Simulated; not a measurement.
# Predicting a coupling of KCoF3 from a short series in U

How does one exchange coupling of KCoF3 follow the Hubbard U? One row of the series is withheld as a test of the fit.

Method: PBEsol with U = 3.5 eV on Co d; plane-wave spin-polarised DFT, collinear, default PAW files, exchange couplings from one run's states.

In doubt: couplings from runs with rigid moments are approximate, which bears on exchange couplings and what follows from them.

## 1. The starting structure

It takes space group Pm-3m (No. 221, cubic). The conventional cell has a = 4.071 Å, b = 4.071 Å, c = 4.071 Å, α = 90.00°, β = 90.00°, γ = 90.00°. Nearest to K lie 12 F at 2.88 Å. Nearest to Co lie 6 F at 2.04 Å. Nearest to F lie 2 Co at 2.04 Å and 4 K at 2.88 Å. Farther neighbours and most contacts between anions are not listed.

## 2. The reference run

Contents of input.yaml:

```yaml
crystal:
  lattice:
    - [8.142, 0.0, 0.0]
    - [4.071, 4.071, 0.0]
    - [4.071, 0.0, 4.071]
  atoms:
    - { symbol: K, position: [0.0, 0.0, 0.0] }
    - { symbol: K, position: [0.5, 0.0, 0.0] }
    - { symbol: Co, position: [0.75, 0.5, 0.5], spin: 2.6 }
    - { symbol: Co, position: [0.25, 0.5, 0.5], spin: -2.6 }
    - { symbol: F, position: [0.5, 0.5, 0.5] }
    - { symbol: F, position: [0.0, 0.5, 0.5] }
    - { symbol: F, position: [0.0, 0.0, 0.5] }
    - { symbol: F, position: [0.5, 0.0, 0.5] }
    - { symbol: F, position: [0.0, 0.5, 0.0] }
    - { symbol: F, position: [0.5, 0.5, 0.0] }
magnetization:
  spin_polarized: true
kpoints:
  mp_grid: { grid: [4, 8, 8] }
  band_path:
    path:
      - [0.0, 0.0, 0.0]
      - [0.0, 0.5, 0.0]
      - [0.25, 0.625, 0.25]
      - [0.75, 0.75, 0.375]
      - [0.0, 0.0, 0.0]
      - [0.5, 0.5, 0.5]
      - [0.5, 0.75, 0.25]
    npoints: 11
hamiltonian:
  xc: pbesol
  hubbard:
    sites: [{ species: Co, l: d, u_eff: 3.5, starting_ns: occupation_matrices }]
    projectors: ortho-atomic
scf:
  occupations: { method: fermi_dirac, width: 0.02 }
  lower_state_search: "off"
output:
  write_bands: true
  eigenstates:
    nscf_kmesh: { grid: [5, 10, 10] }
    top_band: c94
    exchange_couplings: { magnetic: [{ species: Co }], moments: rigid }
checkpoint:
  read: ground.run
```

Command:

```sh
> dft run input.yaml --threads 8 --pin off --max-ram 15360MiB --backend cpu --events-out ev --progress --plain --runs-dir out
```

Numbers of over 12 decimals in the logs are rounded to 6 here.

Log:

```text
[...]
k-point 0 ↑: bands = [... 43 lower, 4.0373, 4.0373, 5.1787, 5.1787, 8.5937, 9.4933, 9.7362, 9.7362, ... 9 higher]
  k-point 1 ↑: bands = [... 43 lower, 4.0345, 4.1163, 5.1516, 5.1645, 8.5972, 9.6144, 9.7368, 9.8102, ... 9 higher]
  k-point 2 ↑: bands = [... 43 lower, 4.0310, 4.0971, 5.1003, 5.1564, 8.6106, 9.4054, 9.7384, 10.5976, ... 9 higher]
  k-point 77 ↓: bands = [... 43 lower, 4.3258, 4.3459, 4.9959, 5.0854, 8.6100, 9.5139, 9.5327, 11.8205, ... 9 higher]
Occupation matrices written to <dir>
[key lines of the parts left out:]
SCF converged after 12 iterations
Magnetization: 0.0000 μB (47.0000 up, 47.0000 down)
Free energy (F): -18024.300928 eV
Fermi energy:    6.883469 eV
```

It took 1.9 min on 8 threads of Arm Neoverse V1, shared host; peak memory 3.5 GiB; 15 min of CPU time.

The state is antiferromagnetic, the couplings are taken by the formula for rigid moments, and E = −Σ J_ij e_i·e_j over ordered pairs of unit vectors. The series follows the Co–Co pairs at 4.07 Å that are the strongest in this run. The other runs read the same saved state with another U_eff and converge it again.

## 3. The series

| U (eV) | J (meV) | mean-field temperature (K) | largest moment (μB) | cheapest rotation on the mesh | gap |
| --- | --- | --- | --- | --- | --- |
| 0 | -8.974 | 431 | 2.45 | not negative | open |
| 2.1 | ? | ? | ? | ? | ? |
| 3.5 | -5.752 | 264 | 2.58 | not negative | open |
| 4.9 | -4.516 | 206 | 2.60 | not negative | open |

The cheapest rotation is the lowest energy of a small turn of the moments; a negative one marks a state that is not the lowest by its couplings. Wanted: J at U = 2.1 eV.

## 4. The fit

As a first guess: antiferromagnetic exchange by virtual hops, direct or through an anion, goes as t²/(U + Δ) in its simplest form, with a hopping t and an offset Δ that U does not change. Then 1/|J| is a straight line in U: 1/|J| = a + b U.

| x = U | y = 1/\|J\| | x − x̄ | y − ȳ | fit |
| --- | --- | --- | --- | --- |
| 0 | 0.1114 | -2.80 | -0.0575 | 0.1085 |
| 3.5 | 0.1739 | 0.700 | 0.00495 | 0.1840 |
| 4.9 | 0.2214 | 2.1 | 0.0525 | 0.2142 |

With x̄ = 2.800 and ȳ = 0.1689, least squares gives b = Σ(x − x̄)(y − ȳ)/Σ(x − x̄)² = 0.02156 and a = ȳ − b x̄ = 0.1085. At x = 2.1 the line gives y = 0.1538, so J = -6.50 meV.

## 5. What came out

```yaml
j_predicted_by_the_fit: -6.50 meV
j_of_the_withheld_run: -7.24 meV
mean_field_temperature_of_the_withheld_run: 336 K
largest_moment_of_the_withheld_run: 2.54 μB
its_cheapest_rotation_and_gap: not negative, open
```

**Reading.** The fit predicts -6.50 meV, and the withheld run gave -7.24 meV: a miss of 10 %. The line holds the rows used within 6 % of J. No offset Δ is read from this fit. A straight line in J itself holds these rows as well or better (within 1 %), so the series does not single out the hopping form. At constrained moments the reference run gives -5.27 meV for these pairs.

Caveats: Couplings at rigid moments can miss size and sign. Temperatures are mean-field values for classical spins, which lie above the model's own transition. Against total energies, these couplings put the other orders at 22 meV («antiferro q=(0,1/2,1/2) +−», self-consistent 21), 45 meV («antiferro q=(0,0,1/2) +−», self-consistent 44) and 69 meV («ferro +», self-consistent 68) a magnetic atom above «antiferro q=(1/2,1/2,1/2) +−» (free energies at a smearing of 0.02 eV; pairs out to 10.0 Å, the last 1 Å of which moves the sums by up to 0.0063 meV; q in fractions of the reciprocal vectors of the smallest cell). The cell is a database entry; whether it is the phase that this substance takes at low temperature was not checked, so the results belong to this structure alone. The program's own search for lower states was off in the run that this rests on.

[Logs and program files are shortened in this print: banners, set-up blocks, solver, clock and traceback lines can be left out without a mark of their own.]

[Logs are printed without paths, hosts, clocks, repeated set-up lines and the standing remarks that a program may print on its own settings, such as how far it seeks lower states.]

[Hosts, paths, dates, database ids (printed as entryN), source tags and the programs' standing remarks are cut or masked in the printed files.]

[Where a cell is said to come from a database of computed structures, the database is the Materials Project.]
